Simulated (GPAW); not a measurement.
# Energy-loss spectra of GaP at finite momentum

What would EELS show for GaP at finite q?

Calculated with GPAW 26.7.0; DFT, LDA, plane-wave PAW (GPAW data sets), scalar-relativistic, RPA, finite momentum transfer.

### 1. Set-up

It takes space group F-43m (No. 216, cubic). The conventional cell has a = 5.451 Å, b = 5.451 Å, c = 5.451 Å, α = 90.00°, β = 90.00°, γ = 90.00°. Nearest to Ga lie 4 P at 2.36 Å. P has 4 Ga at 2.36 Å nearest. Farther neighbours are not listed.

As a file:

```cif
data_structure
_symmetry_space_group_name_H-M 'P 1'
_symmetry_Int_Tables_number 1
_cell_length_a 3.8541
_cell_length_b 3.8541
_cell_length_c 3.8541
_cell_angle_alpha 60.000
_cell_angle_beta 60.000
_cell_angle_gamma 60.000
_cell_volume 40.48
loop_
_atom_site_label
_atom_site_type_symbol
_atom_site_fract_x
_atom_site_fract_y
_atom_site_fract_z
_atom_site_occupancy
Ga1 Ga 0.00000 0.00000 0.00000 1
P2 P 0.75000 0.75000 0.75000 1
```

### 2. Bands for the response

The response needs many more empty bands than the density does.

This step: DFT, LDA, plane-wave PAW (GPAW data sets), scalar-relativistic, bands at fixed density (GPAW 26.7.0).

nscf.py

```python
from ase.dft.bandgap import bandgap
from gpaw import GPAW, FermiDirac

calc = GPAW('gs.gpw').fixed_density(kpts={'size': (11, 11, 11), 'gamma': True}, nbands=42, convergence={'bands': 36},
                                    occupations=FermiDirac(0.001), txt='nscf.txt')
print('gap (eV)', bandgap(calc, output=None)[0])
print('direct gap (eV)', bandgap(calc, direct=True, output=None)[0])
print('top band over the Fermi level (eV)', min(calc.get_eigenvalues(kpt=k)[35] for k in range(len(calc.get_ibz_k_points()))) - calc.get_fermi_level())
calc.write('full.gpw', mode='all')
```

Command:

```bash
OMP_NUM_THREADS=1 python nscf.py
```

Numbers of over 12 decimals in the logs are rounded to 6 here.

The log of the run:

```text
Diagonalizing LCAO Hamiltonian
Converting LCAO to pw mode
convergence criteria:
- Maximum integral of absolute [eigenst]ate change: 4e-08 eV^2 / valence electron
maximum number of iterations: 150

SCF iterations
|iter     |      energy | eigst |  dens |
|iter:   1||             | +3.98 |       |
|iter:   2||             | +2.52 |       |
|iter:   3||             | +1.46 |       |
[...]
|iter:  13||             | -6.76 |       |
|iter:  14||             | -7.38 |       |
|iter:  15||             | -7.92c|       |
SCF steps: 15
  __  _  _
 | _ |_)|_||  |
 |__||  | ||/\| - 26.7.0

Versions:
  Python: 3.12.14
  ASE:    3.29.0
  Numpy:  2.5.5
  Scipy:  1.18.1
  Libxc:  7.0.0

Input parameters:
  mode=PW(ecut=500.0),
  convergence={'bands': 36},
  gpts=array([20, 20, 20]),
  kpts=MonkhorstPack(size=(11, 11, 11), gamma=True),
  maxiter=150,
  nbands=42,
  occupations=Occupations(name='fermi-dirac', width=0.001, fixmagmom=False),
  parallel={},
  xc=XC(name='LDA')

--- standard output ---
gap (eV) 1.472368
direct gap (eV) 1.686403
top band over the Fermi level (eV) 37.924395
```

Elapsed: 73 s, on 1 thread of Arm Neoverse N1, shared host; peak memory 0.18 GiB.

Read-outs, printed or worked out from the files:

| Quantity | Value |
| --- | --- |
| gap on the k-mesh | 1.472 eV |
| direct gap on the mesh | 1.686 eV |

### 3. Loss at finite momentum

At finite momentum transfer the loss function −Im 1/ε shows plasmons and single-particle transitions.

This step: DFT, LDA, plane-wave PAW (GPAW data sets), scalar-relativistic, RPA, finite momentum transfer (GPAW 26.7.0).

eels.py

```python
import numpy as np
from gpaw.response.df import DielectricFunction

df = DielectricFunction('full.gpw', frequencies={'type': 'nonlinear', 'domega0': 0.03, 'omega2': 8},
                        ecut=50,
                        eta=0.15,
                        nbands=36,
                        txt='df.txt')
for i, q_c in enumerate([[0.0909090909, 0.0000000000, 0.0000000000], [0.1818181818, 0.0000000000, 0.0000000000], [0.2727272727, 0.0000000000, 0.0000000000], [0.3636363636, 0.0000000000, 0.0000000000], [0.4545454545, 0.0000000000, 0.0000000000]]):
    df.get_eels_spectrum(xc='RPA', q_c=np.array(q_c), filename=f'eels_{i}.csv')
```

Command:

```bash
OMP_NUM_THREADS=1 python eels.py
```

The log of the run:

```text
Using integrator: PointIntegrator
NonLinearFrequencyDescriptor(from 0.000 to 55.235 eV, 478 points)
Nonperiodic BCs:  [False False False]
Using integrator: PointIntegrator
NonLinearFrequencyDescriptor(from 0.000 to 55.235 eV, 478 points)
Nonperiodic BCs:  [False False False]

Calculating chi0 body with:
    Ground state adapter containing:
    Number of spins: 1
    Number of kpoints: 1331
    Number of irreducible kpoints: 56
    Number of completely occupied states: 4
    Number of partially occupied states: 4

    Linear response parametrization:
    q_c: [0.0909090909, 0.0, 0.0]
    Number of frequency points: 478
    Planewave cutoff: 50.0
    Number of bands: 36
    Number of planewaves: 27
    Broadening (eta): 0.15

Integrating chi0 body.

Symmetries of q_c:
    Direct symmetries (Uq -> q): 6
    Indirect symmetries (TUq -> q): 0
In total 6 allowed symmetries.

286 groups of equivalent kpoints. 78.512397% reduction.

Integral kind: spectral function
```

Run time: 56 s. Hardware: 1 thread; peak memory 0.22 GiB.

Read-outs, printed or worked out from the files:

```
centre of weight of the strongest loss peak in the window : 17.43 eV
```

The momentum lies along (-0.58, 0.58, 0.58). Loss function −Im 1/ε(q,E) against energy loss; read off at these points:

```tsv
energy loss (eV)	q = 0.18 Å⁻¹	q = 0.36 Å⁻¹	q = 0.54 Å⁻¹	q = 0.73 Å⁻¹	q = 0.91 Å⁻¹
0.0	0	0	0	0	0
1.0	0.00162	0.00141	0.00124	0.00108	9.6e-4
2.0	0.00424	0.00328	0.00295	0.00261	0.00234
3.0	0.0224	0.0124	0.0121	0.0102	0.00859
4.0	0.0453	0.0352	0.0319	0.0218	0.0196
5.0	0.0524	0.0573	0.0457	0.0455	0.0395
6.0	0.102	0.0815	0.0731	0.0606	0.0586
7.0	0.104	0.105	0.0990	0.0939	0.0781
8.0	0.150	0.188	0.149	0.137	0.103
9.0	0.259	0.199	0.183	0.170	0.151
10.0	0.275	0.324	0.294	0.208	0.184
11.0	0.395	0.374	0.306	0.318	0.247
12.0	0.509	0.440	0.426	0.395	0.299
13.0	0.712	0.653	0.600	0.489	0.391
14.0	1.10	0.957	0.742	0.664	0.551
15.0	1.93	1.52	1.14	0.843	0.655
16.0	2.86	2.33	1.66	1.31	0.804
17.0	3.49	2.99	2.23	1.54	1.17
18.0	3.14	3.55	3.24	2.11	1.47
18.2	3.23	3.73	3.46	2.35	1.69
18.4	3.34	3.55	3.53	2.71	1.72
18.7	3.31	3.16	3.32	2.91	1.69
19.0	3.12	2.98	3.05	2.76	1.88
20.0	1.50	1.82	2.21	2.65	2.20
21.0	0.816	1.03	1.49	2.05	2.36
22.0	0.527	0.688	0.911	1.34	1.98
23.0	0.426	0.463	0.639	1.03	1.55
24.0	0.290	0.368	0.459	0.590	0.840
25.0	0.221	0.256	0.288	0.356	0.517
26.0	0.190	0.201	0.208	0.246	0.343
27.0	0.157	0.139	0.136	0.148	0.207
28.0	0.133	0.115	0.102	0.110	0.144
29.0	0.0817	0.0812	0.0879	0.104	0.128
30.0	0.0571	0.0611	0.0657	0.0839	0.112
31.0	0.0463	0.0536	0.0645	0.0779	0.0962
32.0	0.0426	0.0486	0.0555	0.0650	0.0787
33.0	0.0379	0.0461	0.0548	0.0605	0.0769
34.0	0.0355	0.0448	0.0520	0.0607	0.0710
35.0	0.0345	0.0397	0.0471	0.0585	0.0742
36.0	0.0355	0.0415	0.0479	0.0568	0.0657
```

The loss function −Im 1/ε(q,E) (q = 0.18 Å⁻¹) has its highest peak at 17.1 eV.

### 4. Results

| Quantity | Value |
| --- | --- |
| centre of weight of the strongest loss peak in the window (loss at finite momentum, q = 0.18 per Å) | 17.4 eV |

In words: At q = 0.18 Å⁻¹ the loss function has distinct maxima near 17.1 eV and 18.5 eV. Loss at finite momentum: the centre of weight of the main loss peak, taken over the points above half height, moves from 17.4 eV at q = 0.18 Å⁻¹ to 20.6 eV at 0.91 Å⁻¹. Heights and fine structure depend on the k-mesh and the broadening typed. The window ends at 36 eV, and stronger loss can lie above it. Excitons are missing, and the LDA gap sets the onset of loss too low as a rule.

[Machine, clock and banner lines and Python warnings are left out of the logs.]

[Logs are printed without paths, hosts, clocks, repeated set-up lines and the standing remarks that a program may print on its own settings, such as how far it seeks lower states.]

[Hosts, paths, dates, database ids (printed as entryN), source tags and the programs' standing remarks are cut or masked in the printed files.]
